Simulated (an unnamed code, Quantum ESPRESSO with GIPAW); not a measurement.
# Working through the 13C shielding tensor of Mg2C3

A GIPAW calculation (PBE, plane-wave PAW, Quantum ESPRESSO with GIPAW in a patched development version; no macroscopic shape term) gives this shielding tensor, in ppm and Cartesian axes, for one C site of Mg2C3 (atom 4; 1 C neighbour; site symmetry m):

```
    100.74        0.00       27.50
      0.00       70.42        0.00
     14.50        0.00      121.97
```

The cell is the C2/m form of a database entry, atoms relaxed, static and at 0 K.

Reference lines, from the same functional and files: 13C: δ = (172.7 − σ) / 1.041, zero at TMS, fitted to 5 measured values, from C, C3H4O4 and SiC, with a scatter of 1.3 ppm r.m.s., with σ taken with the shape term of a sphere (7.0 ppm here). Kinds of site that fitted badly were split off after the misses were seen, so the scatter is that of the points kept.

**Task.** Find the isotropic shielding, the principal values, span and skew, and the reduced anisotropy and asymmetry, and turn them into shifts.

1. The isotropic value is a third of the trace: (100.74 + 70.42 + 121.97) / 3 = 97.7 ppm.

2. Line positions depend to first order on the symmetric part alone, (σ + σᵀ)/2. The antisymmetric part, at most 6.5 ppm here, drops out. Less the isotropic value, the symmetric part is

```
      3.03        0.00       21.00
      0.00      -27.29        0.00
     21.00        0.00       24.26
```

3. For this traceless matrix D, let p = tr(D²)/6 = 370.7 and q = det(D)/2 = 5014. With φ = arccos(q / p^(3/2)) / 3 = 15.13°, the eigenvalues are 2√p cos(φ + 120°·m): 37.2, -9.9 and -27.3. So σ11 = 70.4, σ22 = 87.8 and σ33 = 134.9 ppm.

4. Span Ω = σ33 − σ11 = 64.5 ppm. Skew κ = 3(σ_iso − σ22)/Ω = 0.46.

5. In the Haeberlen order, zz is the value farthest from σ_iso (134.9), yy the nearest (87.8). The reduced anisotropy is σ_zz − σ_iso = 37.2 ppm and η = (σ_yy − σ_xx)/(σ_zz − σ_iso) = 0.47.

6. On the shift scale δ = (172.7 − σ − 7.0) / 1.041: δ_iso = 65.3 ppm, δ11 = 91.5, δ22 = 74.8, δ33 = 29.6 ppm. From the shielding alone, a static powder pattern of a rigid site has its edges at δ11 and δ33 and its peak at δ22. The line's scatter, 1.3 ppm, is the least error to expect on δ_iso. The slope was fitted to isotropic values, so its use on principal values is an assumption. The sphere's term is a rough estimate taken as isotropic; its anisotropy can move the principal values by a few ppm, most in hexagonal and trigonal cells, where this build's susceptibility is unreliable.

Measured cost of this study's runs, whether or not they are used above (PBE, Mg2C3, 5 atoms, k-mesh 8×8×6, cutoff 65 Ry), all on 4 MPI ranks of Arm Neoverse V1, shared host:

| program | run | wall time |
| --- | --- | --- |
| Quantum ESPRESSO's pw.x | SCF | 40 s |
| Quantum ESPRESSO's gipaw.x | NMR shieldings | 17 min |

Each time is that of one step. Some steps read the files of earlier runs, which need not all be listed here.

[Banner, clock, file and message-heading lines were taken out of the pw.x and gipaw.x logs.]

[Logs are printed without paths, hosts, clocks, repeated set-up lines and the standing remarks that a program may print on its own settings, such as how far it seeks lower states.]

[Hosts, paths, dates, database ids (printed as entryN), source tags and the programs' standing remarks are cut or masked in the printed files.]

[This study's Quantum ESPRESSO runs used a patched development version (8.0dev).]
